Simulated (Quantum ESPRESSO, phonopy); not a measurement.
# Grüneisen parameter of the transverse optical mode of CaO, and two laws for its frequency at 1.05 V₀

The zone-centre optical mode of rocksalt CaO, near 280 cm⁻¹, governs the oxide's far-infrared absorption and much of its static permittivity. Both change when the crystal is compressed or expands on heating. Phonon calculations are usually made at a few volumes only, so a law is needed to carry the frequency to others. Here two laws are set up from five volumes and tried on a sixth that was withheld. The first attempt at the Grüneisen parameter contains an error, which is found and corrected further on.

## Two laws for one mode

The mode Grüneisen parameter is defined by

$$\gamma=-\frac{d\ln\omega}{d\ln V}.$$

If $\gamma$ is taken as constant, integration gives a power law,

$$\omega=\omega_0\left(\frac{V}{V_0}\right)^{-\gamma}.$$

With $X=100\ln(V/V_0)$ and $Y=100\ln(\omega/\omega_0)$ this is a straight line of slope $-\gamma$.

The rival law starts from $\omega^2$, which is a force constant divided by a mass. In a transverse optical mode the short-range forces restore the ions, while the long-range dipolar forces work against them. Suppose that the short-range term falls linearly with volume and the long-range term hardly changes. Then

$$\omega^2=\omega_0^2\left[1-2\gamma_0\left(\frac{V}{V_0}-1\right)\right],$$

which is Cochran's soft-mode form. It vanishes at $V/V_0=1+1/(2\gamma_0)$.

The laws can share the same slope at $V_0$ and still differ in curvature. Differentiating each at $V_0$ gives $d\gamma/d\ln V=0$ for the power law and $\gamma_0(1+2\gamma_0)$ for the soft-mode law.

## The frequencies and the line

| quantity | symbol | value | unit | origin |
| --- | --- | --- | --- | --- |
| withheld volume over V₀ | $v^*$ | 1.05 | – | setting of the series |
| frequency at V₀ | $\omega_0$ | 277.23 | cm⁻¹ | computed [1] |
| frequency at 0.97 V₀ (first fitted row) | $\omega_a$ | 298.95 | cm⁻¹ | computed [1] |
| frequency at 1.03 V₀ (last fitted row) | $\omega_b$ | 256.06 | cm⁻¹ | computed [1] |

[1] Computed: Quantum ESPRESSO runs, post-processed by phonopy 4.10.0, DFT PBE+D3(BJ), scalar-relativistic, plane waves, GBRV ultrasoft pseudopotentials.

The frequencies are computed, harmonic, and for a static lattice; $V_0$ is the volume of zero static pressure at the same level of theory. The macroscopic electric field is left out, so the mode is the transverse one. Starting structures of one or more of the runs came from the Crystallography Open Database.

In the next table $u$ and $w$ are $X$ and $Y$ less their means.

Fitted rows; u = X less its mean, w = Y less its mean; the sums of the last two columns are S_xx and S_xy (computed: Quantum ESPRESSO runs, post-processed by phonopy 4.10.0, DFT PBE+D3(BJ), scalar-relativistic, plane waves, GBRV ultrasoft pseudopotentials):

| V/V₀ | ω (cm⁻¹) | P (GPa) | X | Y | u | w | u² | u·w |
| --- | --- | --- | --- | --- | --- | --- | --- | --- |
| 0.97 | 298.95 | 3.69 | −3.046 | 7.543 | −3.0236 | 7.6438 | 9.142 | −23.112 |
| 0.985 | 288.02 | 1.78 | −1.511 | 3.818 | −1.4886 | 3.9188 | 2.216 | −5.834 |
| 1 | 277.23 | 0.01 | 0.000 | 0.000 | 0.0224 | 0.1008 | 0.001 | 0.002 |
| 1.015 | 266.57 | −1.61 | 1.489 | −3.921 | 1.5114 | −3.8202 | 2.284 | −5.774 |
| 1.03 | 256.06 | −3.12 | 2.956 | −7.944 | 2.9784 | −7.8432 | 8.871 | −23.360 |
| sum |  |  | −0.112 | −0.504 |  |  | 22.514 | −58.078 |
| mean |  |  | −0.0224 | −0.1008 |  |  |  |  |

The least-squares slope and intercept are

$$b=\frac{S_{xy}}{S_{xx}}=\frac{-58.078}{22.514}=-2.580,$$

$$a=\bar Y-b\bar X=-0.1008-(-2.580)(-0.0224)=-0.1586.$$

Residuals of the line, Y less (intercept + slope × X) (arithmetic):

| X | Y | line | residual |
| --- | --- | --- | --- |
| −3.046 | 7.543 | 7.7001 | −0.1571 |
| −1.511 | 3.818 | 3.7398 | 0.0782 |
| 0.000 | 0.000 | −0.1586 | 0.1586 |
| 1.489 | −3.921 | −4.0002 | 0.0792 |
| 2.956 | −7.944 | −7.7851 | −0.1589 |

The scatter about the line is the root of the sum of squared residuals divided by $n-2=3$, which gives $s=0.17$. The residuals are not random: both end rows lie below the line and the three middle rows above it. The slope therefore steepens with volume, which means that $\gamma$ grows.

## From the slope to γ

In a cubic crystal the volume changes through the lattice constant $\ell$ alone, and $V\propto\ell^3$. Taking the factor of three into account,

$$\gamma=-3b=-3\times(-2.580)=7.74.$$

For the pressure coefficient the bulk modulus $B_0=-dP/d\ln V$ is needed. From the rows on either side of $V_0$,

$$B_0=-\frac{-1.61-1.78}{\ln(1.015/0.985)}=113\ \text{GPa}.$$

Since $d\omega/dP=(d\omega/d\ln V)(d\ln V/dP)$,

$$\frac{d\omega}{dP}=\frac{\gamma\omega_0}{B_0}=\frac{7.74\times277.23}{113}=19.0\ \text{cm}^{-1}/\text{GPa}.$$

## A check against the rows

A power law with this exponent should pass close to the rows from which it was obtained. At $0.97\,V_0$, where $X=-3.046$, it requires $Y$ to be about 24. The table has 7.543, smaller by a factor of three.

The fault is in the step from $b$ to $\gamma$. The abscissa $X$ was already the logarithm of the volume, so $b$ is already $d\ln\omega/d\ln V$. Multiplying by three turns it into the derivative with respect to $\ln\ell$, which equals $-3\gamma$. The correct values are

$$\gamma=-b=2.58,$$

$$\frac{d\omega}{dP}=\frac{2.58\times277.23}{113}=6.33\ \text{cm}^{-1}/\text{GPa}.$$

The rows confirm this without using the fit. Between $1.015\,V_0$ and $0.985\,V_0$ the rise in frequency divided by the rise in pressure is $(288.02-266.57)/(1.78+1.61)$, or about 6.3 cm⁻¹/GPa.

## Extrapolation to the withheld volume

For the power law, $X^*=100\ln 1.05=4.879$, and

$$\omega^*_{\rm pow}=277.23\,\exp\!\left[\frac{-0.1586-2.580\times4.879}{100}\right]=244.05\ \text{cm}^{-1}.$$

The standard error of $Y$ at this point, which is the error of $\omega$ in per cent, is

$$\sigma_{\rm pred}=s\sqrt{1+\frac1n+\frac{(X^*-\bar X)^2}{S_{xx}}}=0.17\sqrt{1+\frac15+\frac{(4.879+0.0224)^2}{22.514}}=0.26.$$

For the soft-mode law, the line in $\omega^2$ is drawn through the first and last fitted rows:

$$c=\frac{256.06^2-298.95^2}{1.03-0.97}=-3.967\times10^{5}\ \text{cm}^{-2},$$

$$\omega^*_{\rm soft}=\sqrt{256.06^2-3.967\times10^{5}\,(1.05-1.03)}=240.07\ \text{cm}^{-1}.$$

This line reaches zero at

$$v_c=1.03+\frac{256.06^2}{3.967\times10^{5}}=1.20.$$

That is a far extrapolation and no forecast of an instability; it measures how fast the force constant falls. The slope of $\omega^2$ at $V_0$ is $-2\gamma_0\omega_0^2$, so the soft-mode law gives $\gamma_0=-c/(2\omega_0^2)$, about 2.6, practically the same as the power law's value.

## Which law predicts better

| quantity | this estimate | held against | unit | estimate less reference |
| --- | --- | --- | --- | --- |
| frequency at 1.05 V₀, power law | 244.05 | 242.20 (a) | cm⁻¹ | +1.9 (+0.8 %) |
| the same, soft-mode law | 240.07 | 242.20 (a) | cm⁻¹ | −2.1 (−0.9 %) |

(a) Full calculation of the withheld volume, by Quantum ESPRESSO runs, post-processed by phonopy 4.10.0, DFT PBE+D3(BJ), scalar-relativistic, plane waves, GBRV ultrasoft pseudopotentials.

The power law is the better of the two, but narrowly: it comes out 1.9 cm⁻¹ too high, the soft-mode law 2.1 cm⁻¹ too low. The reference is a full calculation at the same level, PBE with a dispersion correction, so the test concerns the laws and not the accuracy of that level for real CaO.

Part of the power law's miss comes from the way it was fitted. Its line already passes 0.16 per cent above the last fitted row, whereas the soft-mode line goes through that row exactly. Anchored there too, the power law would lose about 0.4 cm⁻¹ of its excess, so the ranking does not depend on this difference in treatment.

Behind the whole miss stands curvature, as the table of fitted rows shows. Between the first two rows the local $\gamma$ is $(7.543-3.818)/(3.046-1.511)$, about 2.4. Between the last two it is $(7.944-3.921)/(2.956-1.489)$, about 2.7. The midpoints of these two intervals lie roughly 0.045 apart in $\ln V$, which makes $d\gamma/d\ln V$ roughly 7. The power law has zero and the soft-mode law about 16, so the mode lies between them, slightly nearer the power law. The standard error of 0.26 per cent gave no warning of a miss about three times as large, because it treats the residuals as random scatter.

Why $\omega^2$ falls more slowly than the soft-mode law supposes is a matter of conjecture here, since the two force terms were not separated. A likely cause is that the short-range repulsion flattens as the ions move apart, instead of falling linearly.

For use on a real crystal the volume matters more than the choice of law: an error of one per cent in $V$ shifts the frequency by about 2.6 per cent, more than either law misses by at $1.05\,V_0$. If the expansion is caused by heating, the mode also shifts at fixed volume through anharmonic coupling to other vibrations, which neither law contains.

Wall times in the study that this comes from, which may hold more runs than are used here (Quantum ESPRESSO's pw.x, PBE+D3(BJ), CaO, 2 atoms, k-mesh 8×8×8, cutoff 45 Ry), all on 8 MPI ranks of Arm Neoverse V1, shared host:

| run | runs | wall time |
| --- | --- | --- |
| cell relaxation | 1 | 8.1 s |
| SCF | 6 | 2.6 to 2.9 s each |

[This study's Quantum ESPRESSO runs used version 7.5.]
